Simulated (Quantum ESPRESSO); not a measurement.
Two runs for the Cl K edge of atom 2 in RbCl (Pm-3m). Run A: Quantum ESPRESSO XSpectra, LDA, full core hole (charged cell), 8-atom cell with 6.5 Å between holes, 4×4×4 k points, dipole transitions, Lorentzian half width 0.4 eV. Run B differs in one choice.

Energy from the lowest empty level; intensity scaled to a mean of 1 over the first 20 eV:

```csv
E (eV),A,B
-2.0,0.05,0.04
-1.0,0.07,0.06
0.0,0.13,0.11
1.0,0.35,0.28
2.0,1.11,0.86
3.0,1.58,1.10
4.0,1.63,1.51
5.0,1.85,2.17
6.0,1.61,1.58
7.0,0.80,0.84
8.0,0.43,0.46
9.0,0.65,0.51
10.0,0.82,0.89
11.0,0.45,0.67
12.0,0.67,0.94
13.0,0.83,0.68
14.0,0.81,0.80
15.0,0.98,1.10
16.0,0.99,0.97
17.0,0.99,1.12
18.0,1.59,1.89
19.0,1.34,1.20
20.0,1.04,0.82
21.0,1.02,1.20
22.0,0.56,0.78
23.0,0.73,0.87
24.0,1.04,0.97
25.0,1.25,1.28
26.0,1.11,1.30
27.0,1.02,1.27
28.0,0.87,0.75
29.0,0.81,1.01
30.0,1.08,1.02
31.0,0.72,0.82
32.0,0.89,1.08
```

**Question.** What was changed?
a) the plane-wave cutoff
b) the volume of the cell
c) the size of the supercell
d) the radius of the reconstruction

(c): run B changes the supercell atoms from 8 to 2, and the k mesh follows the cell. Against the first run the r.m.s. difference is 18 %. The highest intensity below 16 eV goes from 4.8 eV (1.89) to 5.2 eV (2.21). Other settings could leave a like mark; this is the one that was changed.

Wall times in the study that this comes from, which may hold more runs than are used here (LDA, RbCl, cutoff 51 Ry), all on 4 MPI ranks of AMD EPYC 9R45 (Zen 5), shared host:

| program | run | atoms | k-mesh | core hole | wall time |
| --- | --- | --- | --- | --- | --- |
| Quantum ESPRESSO's pw.x | SCF | 2 | 7×7×7 | – | 2.5 s |
| Quantum ESPRESSO's pw.x | SCF | 8 | 4×4×4 | FCH | 8.4 s |
| Quantum ESPRESSO's xspectra.x | absorption spectrum | 8 | 4×4×4 | FCH | 23 s |
| Quantum ESPRESSO's pw.x | SCF (altered settings) | 2 | 5×5×5 | FCH | 2.3 s |
| Quantum ESPRESSO's xspectra.x | absorption spectrum (altered settings) | 2 | 6×6×6 | FCH | 6.3 s |

Each time is that of one step. Some steps read the files of earlier runs, which need not all be listed here.

[Banner, clock and machine lines of the logs are left out without a mark of their own.]

[Logs are printed without paths, hosts, clocks, repeated set-up lines and the standing remarks that a program may print on its own settings, such as how far it seeks lower states.]

[Hosts, paths, dates, database ids (printed as entryN), source tags and the programs' standing remarks are cut or masked in the printed files.]

[Lists of maxima count a maximum above −3 eV only where it reaches 4 % of the highest in the window and stands out from its surroundings by 2 % of it (1.5 % where it reaches 55 %); shoulders and weaker maxima are passed over, and of the rest the first, up to two pre-edge ones and the few strongest are named.]

[This study's Quantum ESPRESSO runs used version 7.5.]
